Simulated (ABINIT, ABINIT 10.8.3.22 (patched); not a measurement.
**A GW run on AlN (F-43m) in ABINIT, with inputs changed**

Aim: change inputs of a GW run on AlN (F-43m) and see what moves.

Program: ABINIT 10.8.3.22 (patched build). Level of theory: LDA and many-body steps on it, plane waves. Results are calculated unless marked as measured.

### 1. The structure

The structure is cubic, space group F-43m (No. 216). Conventional cell: a = 4.368 Å, b = 4.368 Å, c = 4.368 Å, α = 90.00°, β = 90.00°, γ = 90.00°. Nearest to Al lie 4 N at 1.89 Å. Nearest to N lie 4 Al at 1.89 Å. Farther neighbours and most contacts between anions are not listed.

The cell and positions are those that the Materials Project relaxed with its own functionals (PBE, PBE+U or r2SCAN), kept fixed. This is not the form that AlN usually takes at ambient conditions.

### 2. Screening, 4×4×4 mesh, 16 bands, screening to 108.8 eV

This step: ABINIT 10.8.3.22 (patched build); RPA screening on LDA, plane waves, norm-conserving pseudopotentials.

The RPA dielectric matrix is built and inverted for each q.

File run.abi:

```
acell 3*1.0 Angstrom
rprim 
  -0.000000000000 2.183993559600 2.183993559600
  2.183993559600 -0.000000000000 2.183993559600
  2.183993559600 2.183993559600 -0.000000000000
ntypat 2
znucl 13 7
natom 2
typat 1 2
xred 
  0.000000000000 0.000000000000 0.000000000000
  0.750000000000 0.750000000000 0.750000000000
pp_dirpath "pseudos"
pseudos "Al.upf, N.upf"
ecut 36
ngkpt 4 4 4
nshiftk 1
shiftk 0 0 0
kptopt 1
chksymbreak 0
istwfk *1
occopt 1
irdwfk 1
optdriver 3
nband 16
ecuteps 4
inclvkb 2
awtr 1
symchi 1
indata_prefix "in"
outdata_prefix "out"
tmpdata_prefix "tmp"
```

Started as:

```bash
$ abinit run.abi > log
```

The log of the run:

```text
.Version 10.8.3.22 of ABINIT. v10.8.2 released Aug 2026.

 Symmetries : space group F-4 3 m (#216); Bravais cF (face-center cubic)
[... echo of the input left out ...]
== DATASET  1 ==================================================================
-   mpi_nproc: 1, omp_nthreads: -1 (-1 if OMP is not activated)

--- !DatasetInfo
iteration_state: {dtset: 1, }
dimensions: {natom: 2, nkpt: 8, mband: 16, nsppol: 1, nspinor: 1, nspden: 1, mpw: 1475, }
cutoff_energies: {ecut:  36.0, pawecutdg:  -1.0, }
electrons: {nelect:   8.00000000E+00, charge:   0.00000000E+00, occopt:   1.00000000E+00, tsmear:   1.00000000E-02, }

 SCREENING: Calculation of the susceptibility and dielectric matrices

 Based on a program developped by R.W. Godby, V. Olevano, G. Onida, and L. Reining.
 Incorporated in ABINIT by V. Olevano, G.-M. Rignanese, and M. Torrent.
.Using double precision arithmetic ; gwpc =  8

[... cell and pseudopotentials left out ...]
--------------------------------------------------------------------------------

 ==== K-mesh for the wavefunctions ====
 Number of points in the irreducible wedge :     8
[... list of points left out ...]
 Together with 24 symmetry operations and time-reversal symmetry
 yields    64 points in the full Brillouin Zone.

 ==== Q-mesh for the screening function ====
 Number of points in the irreducible wedge :     8
[... list of points left out ...]
 Together with 24 symmetry operations and time-reversal symmetry
 yields    64 points in the full Brillouin Zone.

 setmesh: FFT mesh size selected  =    24x   24x   24
          total number of points  =        13824

 vcoul_init : cutoff-mode = AUXILIARY_FUNCTION
 q-points for optical limit:   1
     1)      0.000010    0.000020    0.000030

- screening: taking advantage of time-reversal symmetry
- Maximum band index for partially occupied states nbvw = 4
- Remaining bands to be divided among processors   nbcw = 12
- Number of bands treated by each node ~12

 Number of electrons calculated from density =    8.0000; Expected =    8.0000
 average of density, n =  0.056900
 r_s =    1.6129
 omega_plasma =   23.0097 [eV]

 calculating chi0 at frequencies [eV] :
  1    0.000000E+00    0.000000E+00
  2    0.000000E+00    2.300966E+01

--------------------------------------------------------------------------------
  q-point number  1        q = ( 0.000000, 0.000000, 0.000000) [r.l.u.]
--------------------------------------------------------------------------------
[... chi0 elements left out ...]
 For q-point:  0.000010 0.000020 0.000030
  dielectric constant =   4.9713
  dielectric constant without local fields =   5.4098

  Average fulfillment of the sum rule on Im[epsilon] for q-point    1 :     28.79  [%]
[... wings left out ...]
  q-point number  2        q = ( 0.250000, 0.000000, 0.000000) [r.l.u.]
--------------------------------------------------------------------------------
[... chi0 elements left out ...]
  Average fulfillment of the sum rule on Im[epsilon] for q-point    2 :     64.58  [%]

 [... 6 further q-points ...]
```

It took 2.6 s on 1 MPI rank of Arm Neoverse V2, shared host; peak memory 0.09 GiB.

Numbers from this step:

- ε∞ with local fields, on this mesh, along the program's q direction: 4.971
- the same without local fields: 5.410
- plasma frequency: 23.01 eV
- plane waves in the screening matrix: 59

Local fields lower ε∞ by 8 %. On a Γ-centred mesh this coarse the value itself is usually too large, while a short band sum pulls it down.

### 3. Base

The self-energy is evaluated for the states that the input lists, and the levels follow from it, in one-shot runs by the linearised quasiparticle equation.

This step: G0W0 on LDA, plane waves, norm-conserving pseudopotentials.

Edit run.abi of step 2 so:

```diff
@@ -23,8 +23,17 @@
 irdwfk 1
-optdriver 3
+optdriver 4
 nband 16
+gwcalctyp 0
+ecutsigx 36
+symsigma 1
+nkptgw 2
+kptgw 
+  0.0000000000 0.0000000000 0.0000000000
+  0.5000000000 0.5000000000 0.0000000000
+bdgw 
+  2 8
+  3 6
 ecuteps 4
-inclvkb 2
-awtr 1
-symchi 1
+irdscr 1
+ppmodel 1
 indata_prefix "in"
```

Started as:

```bash
$ abinit run.abi > log
```

The log of the run:

```text
.Version 10.8.3.22 of ABINIT. v10.8.2 released Aug 2026.

 Symmetries : space group F-4 3 m (#216); Bravais cF (face-center cubic)
[... echo of the input left out ...]
== DATASET  1 ==================================================================
-   mpi_nproc: 1, omp_nthreads: -1 (-1 if OMP is not activated)

--- !DatasetInfo
iteration_state: {dtset: 1, }
dimensions: {natom: 2, nkpt: 8, mband: 16, nsppol: 1, nspinor: 1, nspden: 1, mpw: 1475, }
cutoff_energies: {ecut:  36.0, pawecutdg:  -1.0, }
electrons: {nelect:   8.00000000E+00, charge:   0.00000000E+00, occopt:   1.00000000E+00, tsmear:   1.00000000E-02, }

 SIGMA: Calculation of the GW corrections

 Based on a program developped by R.W. Godby, V. Olevano, G. Onida, and L. Reining.
 Incorporated in ABINIT by V. Olevano, G.-M. Rignanese, and M. Torrent.
.Using double precision arithmetic ; gwpc =  8

[... cell and pseudopotentials left out ...]
--------------------------------------------------------------------------------

 ==== K-mesh for the wavefunctions ====
 Number of points in the irreducible wedge :     8
[... list of points left out ...]
 Together with 24 symmetry operations and time-reversal symmetry
 yields    64 points in the full Brillouin Zone.

 ==== Q-mesh for screening function ====
 Number of points in the irreducible wedge :     8
[... list of points left out ...]
 Together with 24 symmetry operations and time-reversal symmetry
 yields    64 points in the full Brillouin Zone.

 vcoul_init : cutoff-mode = AUXILIARY_FUNCTION
 q-points for optical limit:   1
     1)      0.000010    0.000020    0.000030
 setmesh: FFT mesh size selected  =    32x   32x   32
          total number of points  =        32768

 Number of electrons calculated from density =    8.0000; Expected =    8.0000
 average of density, n =  0.056900
 r_s =    1.6129
 omega_plasma =   23.0097 [eV]

 === KS Band Gaps ===
  >>>> For spin  1
   Minimum direct gap =   4.2434 [eV], located at k-point      :   0.0000  0.0000  0.0000
   Fundamental gap    =   3.2588 [eV], Top of valence bands at :   0.0000  0.0000  0.0000
                                       Bottom of conduction at :   0.5000  0.5000  0.0000
 SIGMA fundamental parameters:
 PLASMON POLE MODEL  1
 number of plane-waves for SigmaX                 1459
 number of plane-waves for SigmaC and W             59
 number of plane-waves for wavefunctions          1459
 number of bands                                    16
 number of independent spin polarizations            1
 number of spinorial components                      1
 number of k-points in IBZ                           8
 number of q-points in IBZ                           8
 number of symmetry operations                      24
 number of k-points in BZ                           64
 number of q-points in BZ                           64
 number of frequencies for dSigma/dE                 9
 frequency step for dSigma/dE [eV]                0.25
 number of omega for Sigma on real axis              0
 max omega for Sigma on real axis  [eV]           0.00
 zcut for avoiding poles [eV]                     0.10

 EPSILON^-1 parameters (SCR file):
 dimension of the eps^-1 matrix on file             59
 dimension of the eps^-1 matrix used                59
 number of plane-waves for wavefunctions          1459
 number of bands                                    16
 number of q-points in IBZ                           8
 number of frequencies                               2
 number of real frequencies                          1
 number of imag frequencies                          1

 matrix elements of self-energy operator (all in [eV])

 Perturbative Calculation

--- !SelfEnergy_ee
iteration_state: {dtset: 1, }
kpoint     : [   0.000,    0.000,    0.000, ]
spin       : 1
KS_gap     :    4.243
QP_gap     :    5.619
Delta_QP_KS:    1.376
data: !SigmaeeData |
     Band     E0 <VxcDFT>   SigX SigC(E0)      Z dSigC/dE  Sig(E)    E-E0       E
        2   5.508 -16.802 -20.973   3.940   0.791  -0.264 -16.985  -0.183   5.326
        3   5.508 -16.802 -20.973   3.940   0.791  -0.264 -16.985  -0.183   5.326
        4   5.508 -16.802 -20.973   3.940   0.791  -0.264 -16.985  -0.183   5.326
        5   9.752 -12.732  -7.945  -3.327   0.818  -0.223 -11.539   1.194  10.945
        6  17.867 -10.140  -4.070  -4.203   0.824  -0.214  -8.601   1.539  19.406
        7  17.867 -10.140  -4.070  -4.203   0.824  -0.214  -8.601   1.539  19.406
        8  17.867 -10.140  -4.070  -4.203   0.824  -0.214  -8.601   1.539  19.406

--- !SelfEnergy_ee
iteration_state: {dtset: 1, }
kpoint     : [   0.500,    0.500,    0.000, ]
spin       : 1
KS_gap     :    5.055
QP_gap     :    6.606
Delta_QP_KS:    1.552
data: !SigmaeeData |
     Band     E0 <VxcDFT>   SigX SigC(E0)      Z dSigC/dE  Sig(E)    E-E0       E
        3   3.713 -15.337 -20.079   4.098   0.787  -0.271 -15.843  -0.507   3.206
        4   3.713 -15.337 -20.079   4.098   0.787  -0.271 -15.843  -0.507   3.206
        5   8.767  -9.484  -4.910  -3.326   0.837  -0.195  -8.439   1.045   9.812
        6  13.952  -9.773  -4.345  -3.671   0.842  -0.188  -8.294   1.478  15.430

== END DATASET(S) ==============================================================
================================================================================

 -outvars: echo values of variables after computation  --------
           etotal      0.0000000000E+00
            nband          16
             nkpt           8
          spgroup         216
 [... the other variables as echoed above ...]

 Calculation completed.
```

It took 1.9 s on 1 MPI rank; peak memory 0.09 GiB.

This step gave:

- G0W0 gap on the points computed: 4.486 eV
- starting gap on the mesh: 3.259 eV
- k of the valence top: 0, 0, 0
- k of the conduction bottom: 0.5, 0.5, 0
- Z at the valence top: 0.791
- Z at the conduction bottom: 0.837
- least direct G0W0 gap on the computed points: 5.619 eV

The gap on the mesh goes from 3.26 eV to 4.49 eV, a correction of +1.23 eV.

### 4. Fewer bands in the self-energy

Edit run.abi of step 3 so:

```diff
@@ -24,3 +24,3 @@
 optdriver 4
-nband 16
+nband 14
 gwcalctyp 0
```

Started as:

```bash
$ abinit run.abi > log
```

The log of the run:

```text
.Version 10.8.3.22 of ABINIT. v10.8.2 released Aug 2026.

 Symmetries : space group F-4 3 m (#216); Bravais cF (face-center cubic)
[... echo of the input left out ...]
== DATASET  1 ==================================================================
-   mpi_nproc: 1, omp_nthreads: -1 (-1 if OMP is not activated)

--- !DatasetInfo
iteration_state: {dtset: 1, }
dimensions: {natom: 2, nkpt: 8, mband: 14, nsppol: 1, nspinor: 1, nspden: 1, mpw: 1475, }
cutoff_energies: {ecut:  36.0, pawecutdg:  -1.0, }
electrons: {nelect:   8.00000000E+00, charge:   0.00000000E+00, occopt:   1.00000000E+00, tsmear:   1.00000000E-02, }

 SIGMA: Calculation of the GW corrections

 Based on a program developped by R.W. Godby, V. Olevano, G. Onida, and L. Reining.
 Incorporated in ABINIT by V. Olevano, G.-M. Rignanese, and M. Torrent.
.Using double precision arithmetic ; gwpc =  8

[... cell and pseudopotentials left out ...]
--------------------------------------------------------------------------------

 ==== K-mesh for the wavefunctions ====
 Number of points in the irreducible wedge :     8
[... list of points left out ...]
 Together with 24 symmetry operations and time-reversal symmetry
 yields    64 points in the full Brillouin Zone.

 ==== Q-mesh for screening function ====
 Number of points in the irreducible wedge :     8
[... list of points left out ...]
 Together with 24 symmetry operations and time-reversal symmetry
 yields    64 points in the full Brillouin Zone.

 vcoul_init : cutoff-mode = AUXILIARY_FUNCTION
 q-points for optical limit:   1
     1)      0.000010    0.000020    0.000030
 setmesh: FFT mesh size selected  =    32x   32x   32
          total number of points  =        32768

 Number of electrons calculated from density =    8.0000; Expected =    8.0000
[...]
number of omega for Sigma on real axis              0
 max omega for Sigma on real axis  [eV]           0.00
 zcut for avoiding poles [eV]                     0.10

 EPSILON^-1 parameters (SCR file):
 dimension of the eps^-1 matrix on file             59
 dimension of the eps^-1 matrix used                59
 number of plane-waves for wavefunctions          1459
 number of bands                                    16
 number of q-points in IBZ                           8
 number of frequencies                               2
 number of real frequencies                          1
 number of imag frequencies                          1

 matrix elements of self-energy operator (all in [eV])

 Perturbative Calculation

--- !SelfEnergy_ee
iteration_state: {dtset: 1, }
kpoint     : [   0.000,    0.000,    0.000, ]
spin       : 1
KS_gap     :    4.243
QP_gap     :    5.608
Delta_QP_KS:    1.365
data: !SigmaeeData |
     Band     E0 <VxcDFT>   SigX SigC(E0)      Z dSigC/dE  Sig(E)    E-E0       E
        2   5.508 -16.802 -20.973   4.035   0.792  -0.262 -16.910  -0.108   5.400
        3   5.508 -16.802 -20.973   4.035   0.792  -0.262 -16.910  -0.108   5.400
        4   5.508 -16.802 -20.973   4.035   0.792  -0.262 -16.910  -0.108   5.400
[...]
--- !SelfEnergy_ee
iteration_state: {dtset: 1, }
kpoint     : [   0.500,    0.500,    0.000, ]
spin       : 1
KS_gap     :    5.055
QP_gap     :    6.605
Delta_QP_KS:    1.550
data: !SigmaeeData |
     Band     E0 <VxcDFT>   SigX SigC(E0)      Z dSigC/dE  Sig(E)    E-E0       E
[...]
5   8.767  -9.484  -4.910  -3.257   0.838  -0.193  -8.381   1.104   9.871
        6  13.952  -9.773  -4.345  -3.563   0.843  -0.186  -8.200   1.573  15.525

== END DATASET(S) ==============================================================
================================================================================

 -outvars: echo values of variables after computation  --------
           etotal      0.0000000000E+00
            nband          14
             nkpt           8
          spgroup         216
 [... the other variables as echoed above ...]

 Calculation completed.
```

Wall time 1.9 s (1 MPI rank); peak memory 0.09 GiB.

Numbers from this step:

| Property | Result |
| --- | --- |
| G0W0 gap on the points computed | 4.471 eV |
| starting gap on the mesh | 3.259 eV |
| k of the valence top | 0, 0, 0 |
| k of the conduction bottom | 0.5, 0.5, 0 |
| Z at the valence top | 0.792 |
| Z at the conduction bottom | 0.838 |
| least direct G0W0 gap on the computed points | 5.609 eV |

### 5. No symmetry in the self-energy

Edit run.abi of step 4 so:

```diff
@@ -24,6 +24,6 @@
 optdriver 4
-nband 14
+nband 16
 gwcalctyp 0
 ecutsigx 36
-symsigma 1
+symsigma 0
 nkptgw 2
```

Started as:

```bash
$ abinit run.abi > log
```

The log of the run:

```text
.Version 10.8.3.22 of ABINIT. v10.8.2 released Aug 2026.

 Symmetries : space group F-4 3 m (#216); Bravais cF (face-center cubic)
[... echo of the input left out ...]
== DATASET  1 ==================================================================
-   mpi_nproc: 1, omp_nthreads: -1 (-1 if OMP is not activated)

--- !DatasetInfo
iteration_state: {dtset: 1, }
dimensions: {natom: 2, nkpt: 8, mband: 16, nsppol: 1, nspinor: 1, nspden: 1, mpw: 1475, }
cutoff_energies: {ecut:  36.0, pawecutdg:  -1.0, }
[...]
Band     E0 <VxcDFT>   SigX SigC(E0)      Z dSigC/dE  Sig(E)    E-E0       E
[...]
5   8.767  -9.484  -4.910  -3.326   0.837  -0.195  -8.439   1.045   9.812
        6  13.952  -9.773  -4.345  -3.671   0.842  -0.188  -8.294   1.478  15.430

== END DATASET(S) ==============================================================
================================================================================

 -outvars: echo values of variables after computation  --------
           etotal      0.0000000000E+00
            nband          16
             nkpt           8
          spgroup         216
 [... the other variables as echoed above ...]

 Calculation completed.
```

Elapsed: 4.9 s, on 1 MPI rank; peak memory 0.09 GiB.

Numbers from this step:

| Item | Value |
| --- | --- |
| G0W0 gap on the points computed | 4.485 eV |
| starting gap on the mesh | 3.259 eV |
| k of the valence top | 0, 0, 0 |
| k of the conduction bottom | 0.5, 0.5, 0 |
| least direct G0W0 gap on the computed points | 5.618 eV |

Against G0W0 in ABINIT (4×4×4 mesh, 16 bands, screening to 108.8 eV, Godby-Needs plasmon pole), the gap moves by −0.001 eV.

### 6. Broadening of the poles

Edit run.abi of step 5 so:

```diff
@@ -27,3 +27,3 @@
 ecutsigx 36
-symsigma 0
+symsigma 1
 nkptgw 2
@@ -38,2 +38,3 @@
 ppmodel 1
+zcut 1.0 eV
 indata_prefix "in"
```

Started as:

```bash
$ abinit run.abi > log
```

The log of the run:

```text
.Version 10.8.3.22 of ABINIT. v10.8.2 released Aug 2026.

 Symmetries : space group F-4 3 m (#216); Bravais cF (face-center cubic)
[... echo of the input left out ...]
== DATASET  1 ==================================================================
-   mpi_nproc: 1, omp_nthreads: -1 (-1 if OMP is not activated)

--- !DatasetInfo
iteration_state: {dtset: 1, }
dimensions: {natom: 2, nkpt: 8, mband: 16, nsppol: 1, nspinor: 1, nspden: 1, mpw: 1475, }
cutoff_energies: {ecut:  36.0, pawecutdg:  -1.0, }
[...]
Band     E0 <VxcDFT>   SigX SigC(E0)      Z dSigC/dE  Sig(E)    E-E0       E
[...]
5   8.767  -9.484  -4.910  -3.326   0.837  -0.195  -8.439   1.045   9.812
        6  13.952  -9.773  -4.345  -3.670   0.842  -0.188  -8.294   1.479  15.431

== END DATASET(S) ==============================================================
================================================================================

 -outvars: echo values of variables after computation  --------
           etotal      0.0000000000E+00
            nband          16
             nkpt           8
          spgroup         216
 [... the other variables as echoed above ...]

 Calculation completed.
```

Wall time 1.9 s (1 MPI rank); peak memory 0.09 GiB.

Numbers from this step:

| Quantity | Value |
| --- | --- |
| G0W0 gap on the points computed | 4.486 eV |
| starting gap on the mesh | 3.259 eV |
| k of the valence top | 0, 0, 0 |
| k of the conduction bottom | 0.5, 0.5, 0 |
| least direct G0W0 gap on the computed points | 5.619 eV |

Against G0W0 in ABINIT (4×4×4 mesh, 16 bands, screening to 108.8 eV, Godby-Needs plasmon pole), the gap moves by +0.000 eV.

(Continued in part 2 of 2.)

[Paths, hosts, dates, memory and timing lines, banners, echoed tables and standing remarks are left out of the program output.]

[Logs are printed without paths, hosts, clocks, repeated set-up lines and the standing remarks that a program may print on its own settings, such as how far it seeks lower states.]

[Runs of the session that timed out or met a known fault of the program may be left out.]

[Hosts, paths, dates, database ids (printed as entryN), source tags and the programs' standing remarks are cut or masked in the printed files.]

[G0W0 gaps are taken among the corrected bands and points alone; a level outside them can change the order at an edge.]

[Where the unnamed code stands beside ABINIT at settings called matched, ABINIT's density can come from a denser mesh and the files from another edition; pairs whose starting gaps differed by over 0.03 eV were left out, so agreement reads better than it is.]
